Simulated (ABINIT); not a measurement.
Selenium (P3_121, 3 atoms a cell), treated twice.

```xyz
3
Lattice="4.3662 0.0000 0.0000 -2.1831 3.7812 0.0000 0.0000 0.0000 4.9536" Properties=species:S:1:pos:R:3 pbc="T T T"
Se    0.9841    0.0000    1.6512
Se   -0.4921    0.8523    3.3024
Se    1.6910    2.9289    0.0000
```

The cell and positions come from the Crystallography Open Database and are kept as given unless a step says otherwise.

The first (ABINIT, G0W0 on PBE, norm-conserving files, 3×3×2 mesh, 97 bands, screening to 108.8 eV, Godby-Needs plasmon pole) moved the gap on the mesh from 1.27 eV to 1.92 eV.

What gap does the second give (ABINIT, self-consistent COHSEX on PBE, norm-conserving files, 3×3×2 mesh, 97 bands, screening to 108.8 eV, static, carried to self-consistency)?

2.60 eV, that is +0.68 eV from the first. The static self-energy lacks the factor Z, and iterating it weakens the screening, so it overshoots.

A denser mesh or path gives a starting gap of 1.04 eV: the GW mesh misses a band edge, so its gaps are not the fundamental one.

The 3×3×2 mesh is coarse for this cell, which bears on the long-range parts of exchange and screening.

Wall times in the study that this comes from, which may hold more runs than are used here (ABINIT, PBE, Se, 3 atoms, cutoff 48 Ha), all on 4 MPI ranks of Arm Neoverse V1, shared host:

| run | k-mesh | bands | screening cutoff | frequencies | runs | wall time |
| --- | --- | --- | --- | --- | --- | --- |
| SCF | 6×6×4 | – | – | – | 1 | 89 s |
| states at fixed density | 3×3×2 | 105 | – | – | 1 | 46 s |
| screening | 3×3×2 | 97 | 4 Ha | plasmon pole | 1 | 48 s |
| G0W0 self-energy | 3×3×2 | 97 | 4 Ha | plasmon pole | 1 | 8.8 s |
| self-consistent COHSEX self-energy, one cycle | 3×3×2 | 97 | 4 Ha | – | 5 | 76 to 77 s each |
| screening, one cycle | 3×3×2 | 97 | 4 Ha | – | 8 | 18 to 35 s each |

Each time is that of one step. Some steps read the files of earlier runs, which need not all be listed here.

[Paths, hosts, dates, memory and timing lines, banners, echoed tables and standing remarks are left out of the program output.]

[Logs are printed without paths, hosts, clocks, repeated set-up lines and the standing remarks that a program may print on its own settings, such as how far it seeks lower states.]

[Runs of the session that timed out or met a known fault of the program may be left out.]

[Hosts, paths, dates, database ids (printed as entryN), source tags and the programs' standing remarks are cut or masked in the printed files.]

[G0W0 gaps are taken among the corrected bands and points alone; a level outside them can change the order at an edge.]

[Where the unnamed code stands beside ABINIT at settings called matched, ABINIT's density can come from a denser mesh and the files from another edition; pairs whose starting gaps differed by over 0.03 eV were left out, so agreement reads better than it is.]
